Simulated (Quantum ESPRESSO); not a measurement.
Records of electronic-structure calculations.

```
! title: BaF2 (Frankdicksonite): converging a phonon run
! method: DFT LDA, scalar-relativistic, plane waves, PseudoDojo norm-conserving pseudopotentials
! program: Quantum ESPRESSO 7.5
! settings of one run: cutoff 84 Ry, 8×8×8 k-mesh, fixed occupations, response threshold 1.00e-18, field response on, q point (0, 0, 0)
! notes: Loose values of ecutwfc turn the lowest mode imaginary, an artefact that vanishes at the tightest setting. These are harmonic frequencies at zero temperature: anharmonic shifts and linewidths and thermal expansion are left out. Spin-orbit coupling is left out, which can matter for the heavy elements here.
! space group after relaxation: Fm-3m
! volume per atom: 18.5 Å³
! gap on the k-mesh: 6.71 eV
! highest optical zone-centre mode (no LO-TO term): 258.7 cm⁻¹
! lowest optical zone-centre mode: 202.2 cm⁻¹
! highest mode moved by the LO-TO term: 352.1 cm⁻¹
! mean high-frequency dielectric constant: 2.45
! largest Born charge in size (third of the trace): 2.62 e
! mean static dielectric constant: 7.43
! imaginary optical modes at the zone centre (no q mesh in this session): none
! shift between the two tightest values of ecutwfc: 0 cm⁻¹
! shift between the two tightest values of k divisions: 0.0100 cm⁻¹
! shift between the two tightest values of ecutrho/ecutwfc: 0 cm⁻¹
! shift between the two tightest values of conv_thr: 0.060 cm⁻¹
! shift between the two tightest values of tr2_ph: 0.030 cm⁻¹
! cheapest settings within 5 cm⁻¹ each: 55 Ry, 2×2×2 k-points, tr2_ph 1e-14
CELL_PARAMETERS angstrom
-3.02999 0.00000 3.02999
0.00000 3.02999 3.02999
-3.02999 3.02999 0.00000
ATOMIC_POSITIONS crystal
Ba 0.00000 0.00000 0.00000
F 0.75000 0.75000 0.75000
F 0.25000 0.25000 0.25000
```

Measured cost of this study's runs, whether or not they are used above (LDA, BaF2, 3 atoms), on shared hosts:

| program | run | k-mesh | cutoff | hardware | runs | wall time |
| --- | --- | --- | --- | --- | --- | --- |
| Quantum ESPRESSO's pw.x | SCF | 2×2×2 to 12×12×12 | 29 Ry to 105 Ry | 8 MPI ranks of Intel Xeon at 2.70GHz | 24 | 1.7 to 17 s each |
| Quantum ESPRESSO's pw.x | cell relaxation | 8×8×8 | 84 Ry | 8 MPI ranks of Intel Xeon at 2.70GHz | 1 | 64 s |
| Quantum ESPRESSO's ph.x | phonons by linear response | 2×2×2 to 12×12×12 | 55 Ry to 105 Ry | 8 MPI ranks of Intel Xeon at 2.70GHz | 18 | 17 s to 6.3 min each |
| Quantum ESPRESSO's dynmat.x | zone-centre modes, IR and Raman | 8×8×8 | 84 Ry | 1 thread of Intel Xeon at 2.70GHz | 2 | 0.7 to 0.74 s each |
| Quantum ESPRESSO's ph.x | phonons by linear response (altered settings) | 2×2×2 to 8×8×8 | 29 Ry to 84 Ry | 8 MPI ranks of Intel Xeon at 2.70GHz | 14 | 42 s to 2.7 min each |

Each time is that of one step. Some steps read the files of earlier runs, which need not all be listed here.

[Host names and launcher messages were left out of these logs when they were recorded.]

[Logs are printed without paths, hosts, clocks, repeated set-up lines and the standing remarks that a program may print on its own settings, such as how far it seeks lower states.]

[Hosts, paths, dates, database ids (printed as entryN), source tags and the programs' standing remarks are cut or masked in the printed files.]
